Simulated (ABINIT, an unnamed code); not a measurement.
Planning a run of ABINIT 10.8.3 on TlCl (Pm-3m). The input:

```
acell 3*1.0 Angstrom
rprim 
  3.834000000000 0.000000000000 0.000000000000
  0.000000000000 3.834000000000 0.000000000000
  0.000000000000 0.000000000000 3.834000000000
ntypat 2
znucl 81 17
natom 2
typat 1 2
xred 
  0.000000000000 0.000000000000 0.000000000000
  0.500000000000 0.500000000000 0.500000000000
pp_dirpath "pseudos"
pseudos "Tl.upf, Cl.upf"
ecut 34
ngkpt 4 4 4
nshiftk 1
shiftk 0 0 0
kptopt 1
chksymbreak 0
istwfk *1
occopt 1
irdwfk 1
optdriver 3
nband 82
ecuteps 5.2
inclvkb 2
awtr 1
symchi 1
indata_prefix "in"
outdata_prefix "out"
tmpdata_prefix "tmp"
```

The database entry behind the starting cell differs from later determinations by our own check (0.1 to 0.3 % short, probably kX units), so it need not match the best structure at ambient conditions.

```sh
OMP_NUM_THREADS=1 mpirun -n 4 abinit run.abi > log
```

**Question.** How long will it take on 4 MPI ranks of Arm Neoverse V1, shared host, and how much memory?

It took 30 s; on shared hardware allow 15 s to 60 s. Peak host memory was 0.8 GiB.

[Paths, hosts, dates, memory and timing lines, banners, echoed tables and standing remarks are left out of the program output.]

[Logs are printed without paths, hosts, clocks, repeated set-up lines and the standing remarks that a program may print on its own settings, such as how far it seeks lower states.]

[Runs of the session that timed out or met a known fault of the program may be left out.]

[Hosts, paths, dates, database ids (printed as entryN), source tags and the programs' standing remarks are cut or masked in the printed files.]

[G0W0 gaps are taken among the corrected bands and points alone; a level outside them can change the order at an edge.]

[Where the unnamed code stands beside ABINIT at settings called matched, ABINIT's density can come from a denser mesh and the files from another edition; pairs whose starting gaps differed by over 0.03 eV were left out, so agreement reads better than it is.]
